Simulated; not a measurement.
# Ag3SI, mode at Γ of 73.1i cm⁻¹, pattern of space group no. 38: energy from the parent against largest atomic shift, fitted and tested on a withheld row

System: Ag3SI, mode at Γ of 73.1i cm⁻¹, pattern of space group no. 38, 3 Ag, 1 S and 1 I in the cell. Cell as run: a = 4.869, b = 4.869, c = 4.869 Å, angles 90.0, 90.0, 90.0°, 5 atoms. From the study “What Ag3SI (Pm-3m) distorts into”.

Method: DFT PBEsol, scalar-relativistic, plane waves, PAW; PAW set soft_1. Settings shared by all rows: cutoff 420 eV. Each path keeps the symmetry of its pattern, so a lower phase may lie along a pattern not tried. Spin-orbit coupling is left out, which can matter for the heavy elements here.

Computed values, one withheld:

```tsv
largest atomic shift (Å)	energy from the parent (meV/atom)
0	0.00
0.04	-0.61
0.08	-2.40
0.14	-7.07
0.22	-16.08
0.32	-29.01
0.45	-40.54
0.6	?
```

Q: Fit the rows given and predict the energy from the parent at largest atomic shift = 0.6 Å.

**Law.** Measured from the parent, where it is zero, the energy is expanded in even powers of the amplitude, as for a mode whose two signs are alike. In symbols, E = c2 u² + c4 u⁴ + c6 u⁶, with energy from the parent in meV/atom.

**Fit.** Least squares on 6 rows gives c2 = -379.308, c4 = 992.601 and c6 = -533.89.

```tsv
largest atomic shift (Å)	computed	fit	computed − fit
0.04	-0.61	-0.604	-0.006
0.08	-2.40	-2.387	-0.013
0.14	-7.07	-7.057	-0.013
0.22	-16.08	-16.094	0.014
0.32	-29.01	-29.006	-0.004
0.45	-40.54	-40.540	0.000
```

The quadratic term is negative, so the parent is unstable along this mode; the fit's minimum lies at u = 0.486 Å, 41.3 meV/atom down.

**Prediction.** At largest atomic shift = 0.6 Å the law predicts -32.819 meV/atom. The computed value is -26.12 meV/atom, 6.699 above the prediction (20.4 % of it). The row lies beyond the fitted rows, so this is an extrapolation. The miss is 690 times the rms residual of the fit, 0.010.

So the prediction fails: the law follows the fitted rows but not this one.

Wall times in the study that this comes from, which may hold more runs than are used here (PBEsol, Ag3SI, 5 atoms, cutoff 420 eV), all on 4 threads of Arm Neoverse V2, shared host:

| run | k-mesh | q-mesh | runs | wall time |
| --- | --- | --- | --- | --- |
| SCF | 4×4×4 | – | 1 | 1.1 s |
| cell relaxation | 6×6×6 | – | 2 | 3.8 to 6.4 s each |
| DFPT phonons and Raman tensors | 6×6×6 | – | 1 | 4.5 min |
| cell relaxation | 8×8×8 | – | 3 | 6.1 s to 2.7 min each |
| DFPT phonons and Raman tensors | 8×8×8 | – | 1 | 6 min |
| DFPT phonons | 8×8×8 | 2×2×2 | 3 | 6.4 to 8.6 min each |
| SCF | 8×8×8 | – | 26 | 2.9 to 16 s each |
| cell relaxation | 10×10×8 | – | 1 | 52 s |
| DFPT phonons | 10×10×8 | – | 1 | 3.7 min |
| cell relaxation | 9×9×9 | – | 1 | 26 s |

[Logs are printed without paths, hosts, clocks, repeated set-up lines and the standing remarks that a program may print on its own settings, such as how far it seeks lower states.]

[Hosts, paths, dates, database ids (printed as entryN), source tags and the programs' standing remarks are cut or masked in the printed files.]
